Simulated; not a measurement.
# Band gap of CuCl (Nantokite) from density functionals to GW, part 2 of 2

Aim: the gap of CuCl (Nantokite) at several levels of theory on one structure, with the time that each takes.

Density functionals, hybrids and G0W0, plane waves, PAW. Known limits of the many-body steps: finite bands, screening cutoff and k mesh; no spin-orbit coupling in G0W0; d shells not analysed.

So far. Step 6 (DDH-PBE0 on the 6×6×6 mesh): Over mesh and listed points the gap is 2.453 eV, direct, at k = Γ. DDH-PBE0 against PBE0: 2.453 − 3.075 = −0.622 eV, with the same mesh, files and cutoff, and both edges at the same k points. The program's warnings for this run: metallic iterate. Step 7 (G0W0@PBE, 6×6×6 mesh, 253 empty bands, screening to 200 …): Over 10 of 16 irreducible mesh points the G0W0 gap is 1.608 eV, direct, at k = Γ. The PBE gap of this run on the mesh is 0.541 eV.

The database entry behind the starting cell differs from later determinations by our own check (0.1 to 0.3 % short, probably kX units), so it need not match the best structure at ambient conditions.

In doubt: masses and optical values from hybrid runs of this build are listed as unsure (steps 8, 9), which bears on the screening that GW takes from such a start; one-shot GW on d or f shells is unsure (steps 7, 8, 9), so the values of those runs are not to be relied on.

### 8. G0W0@HSE06, 6×6×6 mesh, 117 empty bands, screening to 120 eV, PAW set soft_1 files

This step: G0W0 on HSE06, plane waves, PAW; PAW set soft_1.

Contents of input.yaml:

```yaml
crystal:
  lattice:
    - [0.0, 2.70285, 2.70285]
    - [2.70285, 0.0, 2.70285]
    - [2.70285, 2.70285, 0.0]
  atoms:
    - { symbol: Cu, position: [0.0, 0.0, 0.0] }
    - { symbol: Cl, position: [0.25, 0.25, 0.25] }
kpoints:
  mp_grid: { grid: [6, 6, 6] }
hamiltonian:
  xc: hse06
  pseudopotentials: { kind: paw, paw: { folder: soft_1 } }
scf:
  occupations: { method: fixed }
gw:
  n_empty_bands: 117
  ecut_chi: 120
  qp_bands: [v2, c2]
  qp_kpoints: band_edges
  screening: { model: contour_deformation }
```

Launch:

```console
$ dft run input.yaml --threads 3 --pin off --max-ram 92160MiB --backend cuda --events-out ev --progress --plain --runs-dir out --devices 1 --max-vram 13GiB
```

Numbers of over 12 decimals in the logs are rounded to 6 here.

The program printed:

```text
GPUs: using 1 of 1 available (devices: 1).
[...]
GPU FFT provider: cuFFT
GPU libraries: cuBLAS 13.8.2, cuFFT 12.4.0, cuSOLVER 12.3.4
Crystal: 2 atoms, lattice volume = 39.491 Å³
Basis set: ecut = 420 eV, 749 PW (Γ)
Bands: 17, of which v1, the nominal top of the filled ones, is band 13 counted from 1 (12 counted from 0)
Symmetry: 24 space group operations
[...]
k-points: 16 of 216 (time reversal used)
[...]
1    14      9.3645    -7.5270    -3.7498   -11.5920  0.8367     9.6806     9.6797  root
     1    15     14.1207    -6.4133    -4.1293   -11.0103  0.8257    14.5910    14.5884  root
[...]
14    12      4.6800   -44.6192     7.2507   -37.6042  0.7346     4.9149     4.9158  root
    14    13      5.0671   -43.1772     6.7746   -36.5835  0.7450     5.2475     5.2480  root
    14    14     12.8350    -8.3206    -4.3339   -13.2312  0.8176    13.4160    13.4116  root
    14    15     12.9938    -8.8073    -3.4304   -12.6317  0.8252    13.3896    13.3878  root
[key lines of the parts left out:]
Free energy (F): -7705.535525 eV
Fermi energy:    6.007589 eV
```

Elapsed: 40 s, on 1 × NVIDIA H100 80GB HBM3 (shared by 6 runs) with 3 threads of AMD EPYC 7R13 (Zen 3), shared host; peak memory 1.3 GiB; 34 s of CPU time.

Numbers from this step:

```
bands summed                                    : 130
RPA ε∞ on this mesh (eigenvalues)               : 3.339, 3.339, 3.339
plane waves in the screening matrix             : 113
G0W0 gap over the corrected points              : 2.504 eV
k of the valence top                            : 0, 0, 0
k of the conduction bottom                      : 0, 0, 0
starting gap on the mesh                        : 2.362 eV
Z at the valence top                            : 0.7632
Z at the conduction bottom                      : 0.8424
least direct G0W0 gap over the corrected points : 2.504 eV
```

Over 9 of 16 irreducible mesh points the G0W0 gap is 2.504 eV, direct, at k = Γ. The HSE06 gap of this run on the mesh is 2.362 eV. The two states that bound the G0W0 gap lie that far apart at the start, so the correction of the gap is 2.504 − 2.362 = +0.142 eV. G0W0@HSE06 against G0W0@PBE with 130 bands (a further run, in the table below): 2.504 − 1.657 = +0.847 eV, with the same mesh, files and cutoffs, and both edges at the same k points. The program doubts an edge level of G0W0@PBE with 130 bands (6×6×6, soft_1 PAW). The program's warnings for this run: metallic iterate.

### 9. G0W0@PBE0, 6×6×6 mesh, 117 empty bands, screening to 120 eV, PAW set soft_1 files

This step: G0W0 on PBE0, plane waves, PAW; PAW set soft_1.

Edit input.yaml of step 8 so:

```diff
@@ -11,3 +11,3 @@
 hamiltonian:
-  xc: hse06
+  xc: pbe0
   pseudopotentials: { kind: paw, paw: { folder: soft_1 } }
```

The program printed:

```text
GPUs: using 1 of 1 available (devices: 1).
[...]
GPU FFT provider: cuFFT
GPU libraries: cuBLAS 13.8.2, cuFFT 12.4.0, cuSOLVER 12.3.4
Crystal: 2 atoms, lattice volume = 39.491 Å³
Basis set: ecut = 420 eV, 749 PW (Γ)
Bands: 17, of which v1, the nominal top of the filled ones, is band 13 counted from 1 (12 counted from 0)
Symmetry: 24 space group operations
[...]
k-points: 16 of 216 (time reversal used)
[...]
1    14      9.6912    -7.4877    -3.6575   -11.2305  0.8476     9.7766     9.7766  root
     1    15     14.4782    -6.4066    -4.0017   -10.6438  0.8381    14.7142    14.7137  root
[...]
14    12      4.2573   -44.5982     7.0511   -37.9764  0.7508     4.6842     4.6866  root
    14    13      4.6513   -43.1211     6.5804   -36.9211  0.7605     5.0299     5.0317  root
    14    14     13.2000    -8.2964    -4.1987   -12.8336  0.8309    13.5395    13.5385  root
    14    15     13.3385    -8.8096    -3.3136   -12.2826  0.8381    13.4981    13.4979  root
[key lines of the parts left out:]
Free energy (F): -7705.849235 eV
Fermi energy:    5.606791 eV
```

Run time: 29 s. Hardware: 1 × NVIDIA H100 80GB HBM3 (shared by 6 runs) with 3 threads; peak memory 1.3 GiB.

Numbers from this step:

```
bands summed                                    : 130
RPA ε∞ on this mesh (eigenvalues)               : 3.140, 3.140, 3.140
plane waves in the screening matrix             : 113
G0W0 gap over the corrected points              : 2.786 eV
k of the valence top                            : 0, 0, 0
k of the conduction bottom                      : 0, 0, 0
starting gap on the mesh                        : 3.075 eV
Z at the valence top                            : 0.7773
Z at the conduction bottom                      : 0.8528
least direct G0W0 gap over the corrected points : 2.786 eV
```

Over 9 of 16 irreducible mesh points the G0W0 gap is 2.786 eV, direct, at k = Γ. The PBE0 gap of this run on the mesh is 3.075 eV. The two states that bound the G0W0 gap lie that far apart at the start, so the correction of the gap is 2.786 − 3.075 = −0.289 eV. G0W0@PBE0 against G0W0@HSE06 with 130 bands: 2.786 − 2.504 = +0.282 eV, with the same mesh, files and cutoffs, and both edges at the same k points. The program's warnings for this run: metallic iterate.

### 10. All levels together

Each gap is the least one over the points named; times are wall times on shared hosts, not benchmarks. A G0W0 time includes the run's own self-consistent start. Runs with listed points see these and the mesh alone, so an edge that moves elsewhere is missed. Rows marked * are further runs, not shown as steps, whose inputs differ from the G0W0 step on the same start in the columns given; solver thresholds can differ too. Rows marked ? have an edge level that the program doubts.

```tsv
level	mesh	files, cutoff	bands summed, screening	points	gap (eV)	valence top	conduction bottom	least direct gap (eV)	time
LDA	8×8×8	soft_1 PAW, 420 eV	-	mesh and listed points	0.403	Γ	Γ	0.403	8.5 s
PBE	8×8×8	soft_1 PAW, 420 eV	-	mesh and path	0.542	Γ	Γ	0.542	6.5 s
HSE06	6×6×6	soft_1 PAW, 420 eV	-	mesh and listed points	2.362	Γ	Γ	2.362	24 s
PBE0	6×6×6	soft_1 PAW, 420 eV	-	mesh and listed points	3.075	Γ	Γ	3.075	15 s
DDH-PBE0	6×6×6	soft_1 PAW, 420 eV	-	mesh and listed points	2.453	Γ	Γ	2.453	34 s
G0W0@PBE*?	6×6×6	soft_1 PAW, 420 eV	54, 60 eV	10 of 16 irreducible mesh points	2.021	Γ	Γ	2.021	10 s
G0W0@PBE*?	6×6×6	soft_1 PAW, 420 eV	130, 120 eV	10 of 16 irreducible mesh points	1.657	Γ	Γ	1.657	20 s
G0W0@PBE?	6×6×6	soft_1 PAW, 420 eV	266, 200 eV	10 of 16 irreducible mesh points	1.608	Γ	Γ	1.608	24 s
G0W0@PBE*?	4×4×4	soft_1 PAW, 420 eV	130, 120 eV	7 of 8 irreducible mesh points	1.216	Γ	Γ	1.216	16 s
G0W0@HSE06	6×6×6	soft_1 PAW, 420 eV	130, 120 eV	9 of 16 irreducible mesh points	2.504	Γ	Γ	2.504	40 s
G0W0@PBE0	6×6×6	soft_1 PAW, 420 eV	130, 120 eV	9 of 16 irreducible mesh points	2.786	Γ	Γ	2.786	29 s
```

### 11. Outcome

```yaml
lda_over_mesh_and_listed_points: 0.403 eV
pbe_over_mesh_and_path: 0.542 eV
hse06_over_mesh_and_listed_points: 2.362 eV
pbe0_over_mesh_and_listed_points: 3.075 eV
ddh_pbe0_over_mesh_and_listed_points: 2.453 eV
g0w0_pbe_266_bands_6x6x6_over_10_of_16_irreducible_mesh_points: 1.608 eV
g0w0_hse06_over_9_of_16_irreducible_mesh_points: 2.504 eV
g0w0_pbe0_over_9_of_16_irreducible_mesh_points: 2.786 eV
known_limits: finite bands, screening cutoff and k mesh; no spin-orbit coupling in G0W0; d shells not analysed
```

In words: The rows run from 0.403 eV (LDA) to 3.075 eV (PBE0). They differ in mesh, bands and screening cutoff of G0W0 and the points over which the gap was sought as well as in level, so only pairs that share these are like for like. PBE against LDA: 0.542 − 0.403 = +0.139 eV, with the same mesh, files and cutoff, and both edges at the same k points. PBE0 against HSE06: 3.075 − 2.362 = +0.713 eV, with the same mesh, files and cutoff, and both edges at the same k points. DDH-PBE0 against PBE0: 2.453 − 3.075 = −0.622 eV, with the same mesh, files and cutoff, and both edges at the same k points. G0W0@HSE06 against G0W0@PBE with 130 bands: 2.504 − 1.657 = +0.847 eV, with the same mesh, files and cutoffs, and both edges at the same k points. The program doubts an edge level of G0W0@PBE with 130 bands (6×6×6, soft_1 PAW). G0W0@PBE0 against G0W0@HSE06 with 130 bands: 2.786 − 2.504 = +0.282 eV, with the same mesh, files and cutoffs, and both edges at the same k points. The dielectric-dependent hybrid took 0.190 of exact exchange, against 0.25 in PBE0. G0W0@PBE (266 bands, 6×6×6) moves the gap of its own start on the mesh by 1.608 − 0.541 = +1.067 eV, between the same two levels. Both edges that PBE shows over mesh and path lie at k points where levels were corrected. Levels at other points were not corrected, so a lower G0W0 gap elsewhere in the zone is not ruled out. G0W0@HSE06 moves the gap of its own start on the mesh by 2.504 − 2.362 = +0.142 eV, between the same two levels. Both edges that HSE06 shows over mesh and listed points lie at k points where levels were corrected. Levels at other points were not corrected, so a lower G0W0 gap elsewhere in the zone is not ruled out. G0W0@PBE0 moves the gap of its own start on the mesh by 2.786 − 3.075 = −0.289 eV, between the same two levels. Both edges that PBE0 shows over mesh and listed points lie at k points where levels were corrected. Levels at other points were not corrected, so a lower G0W0 gap elsewhere in the zone is not ruled out. For G0W0@PBE: from 54 bands and 60 eV to 266 bands and 200 eV the gap moves by 1.608 − 2.021 = −0.413 eV (rung by rung 2.021, 1.657, 1.608 eV); bands and screening cutoff rise together, so their parts are not told apart. An edge row is in doubt in the runs with 54, 130 and 266 bands, so no limit is drawn and it is not known. The other G0W0 rows are shown at one basis each (130 bands), so their distance from the limit is not known here. With the 4×4×4 mesh in place of the 6×6×6 mesh and all else as in the G0W0@PBE row with 130 bands, the gap differs by 1.216 − 1.657 = −0.441 eV, and that of the start by 0.536 − 0.541 = −0.005 eV. The program doubts an edge level of G0W0@PBE with 130 bands (4×4×4, soft_1 PAW). The program doubts an edge level of G0W0@PBE with 130 bands (6×6×6, soft_1 PAW). For G0W0@PBE (266 bands, 6×6×6): the program's warnings for this run: metallic iterate. The program marks 27 of the 40 corrected levels as in doubt (energies apart, Σc rises), among them the valence top. For G0W0@HSE06: the program's warnings for this run: metallic iterate. For G0W0@PBE0: the program's warnings for this run: metallic iterate. For the further run with 54 bands on the 6×6×6 mesh, the program warns: metallic iterate. For the further run with 130 bands on the 6×6×6 mesh, the program warns: metallic iterate. The G0W0 runs are scalar-relativistic. One-shot GW is known to converge slowly in bands for compounds with shallow d shells. The cell holds Cu; the filling of the d shell and its place against the gap were not analysed here. G0W0@PBE runs of this series with other atomic data on the same mesh, not shown as steps, give 1.677 eV (hard PAW, 700 eV, 130 bands, screening to 120 eV; the table's row with the same empty bands and screening cutoff has 1.657 eV); where bands and cutoffs differ too, the part of the files is not isolated. The program doubts an edge level of G0W0@PBE with 130 bands (6×6×6, hard PAW).

[Paths, hosts, dates, memory and timing lines, banners, echoed tables and standing remarks are left out of the program output.]

[Logs are printed without paths, hosts, clocks, repeated set-up lines and the standing remarks that a program may print on its own settings, such as how far it seeks lower states.]

[Runs of the session that timed out or met a known fault of the program may be left out.]

[Cells called generated may have been cut or substituted from an entry of the Crystallography Open Database or the Materials Project.]

[Hosts, paths, dates, database ids (printed as entryN), source tags and the programs' standing remarks are cut or masked in the printed files.]

[Where an RPA ε∞ is given, it is that of the G0W0 mesh and is not shown converged in it. Names of k-points follow the symmetry that the program found, which can be lower than the space group named. Band edges on a path are those of the sampled points; other points can move an edge, and change direct to indirect where valleys lie close.]

[Hybrid gaps are those of their k-mesh and are not shown converged in it.]
